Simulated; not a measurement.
# B_i (void) (+2) in a 54-atom cell of SiC (F-43m), part 2 of 2

How does the lattice of SiC (F-43m) respond to B_i (void) at charge +2, and which states lie at the filling edge? The model is a cell of 54 host atoms with 1 B put in.

Plane-wave PAW DFT, r2SCAN; relaxation and single points of a defect supercell at fixed charge in a uniform background.

So far: The starting structure; Relaxing the atoms, r2SCAN.

### 3. Single point on the relaxed structure

Level of this step: plane-wave PAW DFT, r2SCAN; single point of a charged defect supercell on the structure relaxed with r2SCAN; PAW set soft_1.

This run also reports how far each state near the gap is spread, and the spin density at the nuclei.

qp2_M1.point/input.yaml

```yaml
crystal:
  checkpoint: "../qp2_M1.relax.run"
  host: checkpoint
total_charge: 2
basis:
  ecutwfc: 500
  xc_grid: 2
hamiltonian:
  xc: r2scan
  pseudopotentials: { kind: paw, paw: { folder: soft_1 } }
kpoints:
  mp_grid: { grid: [2, 2, 2], shift: [0.5, 0.5, 0.5] }
magnetization:
  spin_polarized: true
  initial_magnetization: 1
  spin_locking: { lock_magnetization: hard }
scf:
  occupations: { method: fixed }
  max_iter: 60
output:
  forces: true
  eigenvalues: true
  charged_corrections:
    epsilon: 7.06
    static_epsilon: 10.43
    defect_position: [0.25, 0.25, 0.916667]
  eigenstates: { localisation: true }
  populations: true
  efg: {}
  band_densities: [{ bands: [v1, v1] }, { bands: [c1, c1] }]
  write_density: true
  write_potential: true
  volumetric_format: npy
checkpoint:
  read: "../qp2_M1.relax.run"
  write: "../qp2_M1.point.run"
  compress: false
  write_wavefunctions: false
  write_every: 100000
```

Command:

```sh
$ dft run input.yaml --threads 4 --pin off --max-ram 7536MiB --backend cpu --events-out ev --progress --plain --runs-dir out
```

Numbers of over 12 decimals in the logs are rounded to 6 here.

The log of the run:

```text
[...]
crystal.checkpoint: the structure is that of <dir>, a `relax` run, at its step 8: its result, under r2scan at a charge of 2 e; 55 atoms read, 0 with a starting moment; crystal.structure_sha256 for this input is
[...]
Crystal: 55 atoms, lattice volume = 558.142 Å³
Basis set: ecut = 500 eV, 14163 PW (Γ), exchange–correlation on 144×144×144 points (8 copies of the dense FFT grid, shifted against one another)
Bands: 164, of which v1, the nominal top of the filled ones, is band 109 counted from 1 (108 counted from 0)
Symmetry: 1 space group operations
[...]
k-points: 4 of 8 (time reversal used)
[...]
Stability of the state it starts from, as read at its close in the collinear treatment: not read, because the mixer in use, unlike msr1, does not test its closes by its own steps (another_mixer); its run was given moments
Starting moments: Σ|m| = 1 μB on 55 of 55 sites; this step starts from the density that it was given
[...]
SCF iter   1: F=—  HF=-24237.154291 eV  |F-HF|=—  |Δ(HF+E_count)|=         —  Δρ=5.12e-7 (↑5.12e-7 ↓5.09e-7)  dr2=6.42e-9  dr2_τ=2.04e-11  dr2_m=1.29e-11  M=1.000 μB ∫|m|=1.148 μB  β_m=1.20  ethr=9.43e-12  ⟨swp⟩=3.5  Hψ=3068  notcnv=0
[...]
SCF iter   2: F=-24237.154291 eV  HF=-24237.154291 eV  |F-HF|=1.32e-9  |Δ(HF+E_count)|=   1.10e-9  Δρ=3.92e-7 (↑3.90e-7 ↓3.92e-7)  dr2=3.57e-9  dr2_τ=1.12e-11  dr2_m=6.48e-13  M=1.000 μB ∫|m|=1.148 μB  ethr=2.96e-12  ⟨swp⟩=7.0  Hψ=5820  notcnv=0
SCF 1 converged in 2 iterations: F = -24237.154291 eV  dr2 = 3.57e-9
[...]
this state was not tested for a lower state beside it, because the mixer in use, unlike msr1, does not test its closes by its own steps (another_mixer; see scf.mixing.algorithm and scf.lower_state_search)
SCF converged after 2 iterations
Magnetization: 1.0000 μB (109.0000 up, 108.0000 down)
Absolute magnetization: 1.1503 μB (∫|ρ↑−ρ↓|, with the PAW one-centre terms)
[...]
Per-site moments (μB) at R_I (Å): [(0.00300863, 0.775068), (0.035077, 0.775068), (0.00141066, 0.773956), [... 52 left out ...]
Free energy (F): -24237.154291 eV
[...]
Internal energy: -24237.154291 eV  (E = F + TS)
E sigma→0 (E₀):  -24237.154291 eV
Fermi energy:    9.893937 (↑ 9.893937, ↓ 9.420969) eV
[...]
--- Forces (eV/Å), atoms counted from 1 ---
  atom   1  Si    -0.00419702    -0.00475696     0.00563693
  atom   2  C     -0.00225818    -0.00326436     0.00629760
  [... 4 atoms left out ...]
  atom   7  Si    -0.00046706     0.00894954     0.00411366
  atom   8  C     -0.01698048     0.00357990     0.00586102
  [... 3 atoms left out ...]
  atom  12  C     -0.00111269     0.00516505    -0.00597000
  [... 6 atoms left out ...]
  atom  19  Si     0.01270866     0.00433886     0.00665911
  atom  20  C      0.00525829    -0.01330697     0.00699241
  [... 3 atoms left out ...]
  atom  24  C      0.00449429    -0.00070682    -0.00583243
  [... 4 atoms left out ...]
  atom  29  Si     0.01015293     0.00762411     0.00412473
  atom  30  C      0.00360956     0.00490051    -0.01727597
  [... 24 atoms left out ...]
  atom  55  B      0.00007825    -0.00138649     0.00209586
  max |Σ_I F_I| component: 2.99e-4 eV/Å
--- PAW observables at the nuclei: V_zz in 10²¹ V/m², potentials from the cell's mean, atoms counted from 1 ---
  [... 2 lines on atoms farther from the defect left out ...]
  atom   2  C  V_zz =    -0.252703   η = 0.6541   by run symmetry: allowed
            electrostatic potential = -418.719980 V   contact ρ = 865.667053 e/Å³   contact ρ_s (e/Å³): all electrons +0.166418, valence +0.197987
  [... 8 lines on atoms farther from the defect left out ...]
  atom   7  Si V_zz =    +4.933969   η = 0.1938   by run symmetry: allowed
[...]
atom   8  C  V_zz =    +1.760603   η = 0.9187   by run symmetry: allowed
[...]
atom  12  C  V_zz =    -0.247682   η = 0.6478   by run symmetry: allowed
[...]
atom  19  Si V_zz =    +4.948450   η = 0.1943   by run symmetry: allowed
[...]
atom  20  C  V_zz =    +1.753248   η = 0.9267   by run symmetry: allowed
[...]
atom  24  C  V_zz =    -0.249191   η = 0.6514   by run symmetry: allowed
[...]
atom  29  Si V_zz =    +4.934710   η = 0.1909   by run symmetry: allowed
[...]
atom  30  C  V_zz =    +1.762084   η = 0.9154   by run symmetry: allowed
[...]
atom  55  B  V_zz =    -1.143542   η = 0.0167   by run symmetry: allowed
[...]
--- Charged-cell corrections in eV (Makov–Payne, q = +2.000 e, ε = 7.060 of the electrons, 10.430 with the ions) ---
[...]
E_corr1          = +1.430985  (monopole, q²α_M/2εL)
  F Makov-Payne    = n/a  (the rows are of the electrons' constant alone; dft place-levels tells what screens the charge)
[...]
--- Band table (eV; the first three rows and the last of 8) ---
[...]
[... further k-points left out ...]
--- Löwdin populations: 55 sites ---
  site symbol       q [e]    m [muB]
     0     Si      2.9240     0.0067
     1      C      4.9370     0.0541
  [... 4 atoms left out ...]
     6     Si      2.8755    -0.0009
     7      C      4.7766     0.0354
  [... 3 atoms left out ...]
    11      C      4.9373     0.0539
  [... 6 atoms left out ...]
    18     Si      2.8753    -0.0010
    19      C      4.7760     0.0356
  [... 3 atoms left out ...]
    23      C      4.9371     0.0540
  [... 4 atoms left out ...]
    28     Si      2.8754    -0.0009
    29      C      4.7767     0.0352
  [... 24 atoms left out ...]
    54      B      3.0536     0.4766
  spilling = 0.010334 (of n_electrons = 217.000000)
--- Band densities, each state counted as filled ---
  window                                       electrons  max residual (eV)  cut levels
  bands: [v1, v1]                    1.000000 + 1.000000             1.4e-5           0
  bands: [c1, c1]                    1.000000 + 1.000000             6.1e-5           0
```

Wall time 64 s (4 threads of Arm Neoverse V1, shared host); peak memory 2.7 GiB; 3.9 min of CPU time.

From eigenstates.tsv, first k-point; energies on the run's zero. The participation number counts the atoms that a state is spread over, of 55; bands count from 0.

```csv
spin,band,energy (eV),occupation,participation,largest share on,share
down,102,8.752,1.00,36.8,C38,0.04
down,103,8.771,1.00,31.1,C52,0.08
down,104,8.883,1.00,41.6,C46,0.04
down,105,8.883,1.00,41.6,C52,0.04
down,106,9.421,1.00,37.9,C52,0.04
down,107,9.421,1.00,37.9,C52,0.04
down,108,10.906,0.00,9.6,B55,0.29
down,109,12.070,0.00,30.1,B55,0.08
down,110,12.282,0.00,46.4,Si25,0.06
down,111,12.284,0.00,46.5,Si25,0.06
down,112,12.921,0.00,47.9,Si5,0.04
up,103,8.738,1.00,36.7,C38,0.04
up,104,8.864,1.00,41.5,C46,0.04
up,105,8.864,1.00,41.5,C50,0.04
up,106,9.401,1.00,37.5,C52,0.04
up,107,9.402,1.00,37.5,C52,0.05
up,108,9.691,1.00,10.6,B55,0.27
up,109,12.004,0.00,29.7,B55,0.08
up,110,12.255,0.00,46.4,Si25,0.06
up,111,12.257,0.00,46.5,Si25,0.06
up,112,12.877,0.00,47.5,Si5,0.04
up,113,13.018,0.00,49.3,Si13,0.04
```

Under r2SCAN at the first k-point of a 2×2×2 shifted mesh, the highest filled state is spin up, spread over 11 of 55 atoms, and the lowest empty one, 1.22 eV above it, is spin down, spread over 10 of 55 atoms.

Löwdin populations of the atoms near the centre, and their excess over far atoms of the same element, which can also hold differences between inequivalent host sites (the log counts sites from 0):

```csv
atom,distance from the centre (Å),electrons,excess
B55,0.55,3.054,-
Si29,1.89,2.875,-0.040
Si7,1.90,2.875,-0.040
Si19,1.90,2.875,-0.040
C30,2.06,4.777,-0.174
C8,2.07,4.777,-0.174
C20,2.07,4.776,-0.175
C12,2.24,4.937,-0.013
```

The largest moments in the atoms' spheres: B55 0.23, C2 0.04, C24 0.03, C12 0.03, C20 0.02, C8 0.02 μB.

Contact couplings A = (2/3) μ0 ge μB gN μN ρs / (2S h), for each element's most abundant magnetic isotope:

```csv
atom,isotope,distance from the centre (Å),contact spin density (e/Å³),A (MHz)
B55,11B,0.55,2.29,486.2
C32,13C,3.75,0.174,28.9
C44,13C,3.74,0.173,28.9
C28,13C,3.73,0.173,28.8
C2,13C,2.25,0.166,27.7
C24,13C,2.24,0.166,27.6
C12,13C,2.24,0.165,27.5
Si29,29Si,1.89,0.0951,-12.5
Si19,29Si,1.90,0.0949,-12.5
Si7,29Si,1.90,0.0943,-12.4
```

Spin density in the ac plane at fractional y = 0.250, through the centre, with atoms of B within 0.45 Å of it.

Ten even steps from '0' (-0.01 e/Å³) to '9' (0.41 e/Å³), each cell a mean:
```
00002552100000000000000000
00001597100000000000000000
00000267410000000000000000
00000023310000000000000000
00000000100000000000000000
00000000000000000000000000
00000000000000000000000000
00000000000000000000000000
00000000000000000000000000
00000000000000000000000000
00000000000000000000000000
00000000000000000000000000
00000000000000000000000000
00000000000000000000000000
00000000000000000000000000
00000000000000000000000000
00000000000000000000000000
00000000000000000000000000
00000000000000000000000000
00000000000000000000000000
00000000000000000000000000
00000000000000000000000000
00000000000000000000000000
00001200000000000000000000
```
Columns run along a (9.2 Å), rows up along c (9.2 Å). Atoms in or near the plane, at fractional coordinates: B at (0.27, 0.94).

Electrostatic potential energy in the ac plane at fractional y = 0.250, through the centre, with atoms of B within 0.45 Å of it. With pseudopotentials it is smooth inside the atoms' cores, unlike the true potential.

Ten even steps from '0' (-23 eV) to '9' (12 eV), each cell a mean:
```
31368400057778998743579987
76678720038899999987789999
99999973148999999999999999
99999998778999999999999999
89999987788999987789999987
46899985347999974347999874
02689984003799973003899962
00379986100589985101689974
42478998632589998533689997
87789999876789999877789999
99999999999999999999999999
99999998899999999999999999
78999987678999987789999987
36899985336899985357999974
01589986102699984004899962
00279997411489986201689984
42368999754689998633689997
87788999988889999887889999
99999999999999999999999999
99999998889999999999999999
89999998777899988789999987
46899998644789986447999874
01688777642579985103799861
00378512564578997300589973
```
Columns run along a (9.2 Å; values clipped at the 3rd and 97th percentile), rows up along c (9.2 Å). Atoms in or near the plane, at fractional coordinates: B at (0.27, 0.94).

Valence density in the ac plane at fractional y = 0.250, through the centre, with atoms of B within 0.45 Å of it. It is the smooth field of the valence electrons, not physical close to the nuclei.

Ten even steps from '0' (0.06 e/Å³) to '9' (0.74 e/Å³), each cell a mean:
```
44444787996421001344320012
23323598775310000123210000
11211258864210000011110000
01111124543211100011111000
21111123442211122221111122
43211123443211234443211234
65321123554211124554211135
56421013455310013565310124
44421001344320001344310002
23321000123310000123210000
01211000011210000011110000
11111111111111000011111000
21111122222111122221111122
43211123443211124443111234
55321123565311124564211135
55421012466420013565310024
34421001244320001344310002
13321000012210000123210000
01211000001110000011110000
01111001111110000011111000
11111112222111112221111122
43222234554211124443211234
55433456786421124664311135
55444678997521013565311124
```
Columns run along a (9.2 Å), rows up along c (9.2 Å). Atoms in or near the plane, at fractional coordinates: B at (0.27, 0.94).

From the caveats of place-levels on the r2SCAN run of this state at a 2×2×2 shifted mesh, each cut to its opening words:

- charge +2 (1 μB): it parts from the run at its places by a charge that spreads by about 1.8 Å along one vector (1.3 Å or more is wide), by its potential at epsilon 7.06, taken [...]
- charge +2 (1 μB): its alignment with the host at atomic sites is doubtful: the mean over the far sites moves by -0.0988 eV from their farther parts to their nearer, more than [...]
- charge +2 (1 μB): the far atoms show a dipole or second moment of the defect's charge, for which the correction takes or leaves out 0.374 eV: further moments aren't read, and [...]
- charge +2 (1 μB): flagged: stability check not made

### 4. Results

| Quantity | Value |
| --- | --- |
| charge | +2 |
| total moment | 1.00 μB, locked in the input |
| energy gained in the first finished relaxation of this state as set up | 4.21 eV, from the start as set up |
| largest displacement from the places given at the start | 0.55 Å |
| neighbours of B55 | C 1.78, C 1.78, C 1.78, Si 1.81, Si 2.16, Si 2.16, Si 2.16 Å |
| highest filled state at the first k-point | spin up, spread over 11 of 55 atoms |
| lowest empty state at the first k-point | 1.22 eV above it, spin down, spread over 10 of 55 atoms |
| largest contact hyperfine coupling | 486 MHz (11B, B55) |

**Reading.** At charge +2 the cell relaxes by 4.21 eV from its start (a figure that depends in part on that start) in its first finished relaxation; after the last one (r2SCAN) atoms stand up to 0.55 Å from the places given at the start; at the first k-point the highest filled state is spread over 11 of 55 atoms and the lowest empty one lies 1.22 eV above it. place-levels (r2SCAN) holds charge +2 at 1 μB, and puts (+2/+1) at -0.48 eV above the valence top, with a gap of 1.71 eV. The energy fell by 4.215 eV from the randomly displaced start; against the sites as typed, B55 ends farthest off, by 0.55 Å, once the mean shift is taken out. Against a neutral run at the same places, place-levels reads the difference in charge as wide (1.78 Å where it is widest against the cell, wide from 1.31 Å); the carrier so read can be that of either run. Limits: r2SCAN makes the gap too small and tends to spread out bound carriers.

[Logs are printed without paths, hosts, clocks, repeated set-up lines and the standing remarks that a program may print on its own settings, such as how far it seeks lower states.]

[Hosts, paths, dates, database ids (printed as entryN), source tags and the programs' standing remarks are cut or masked in the printed files.]

[A defect's name tells the site on which it was built; relaxed atoms can leave that site.]

[For some hosts the program warned that the k-mesh of the response run may be too coarse for force constants and the static dielectric constant; such warnings are not shown here.]
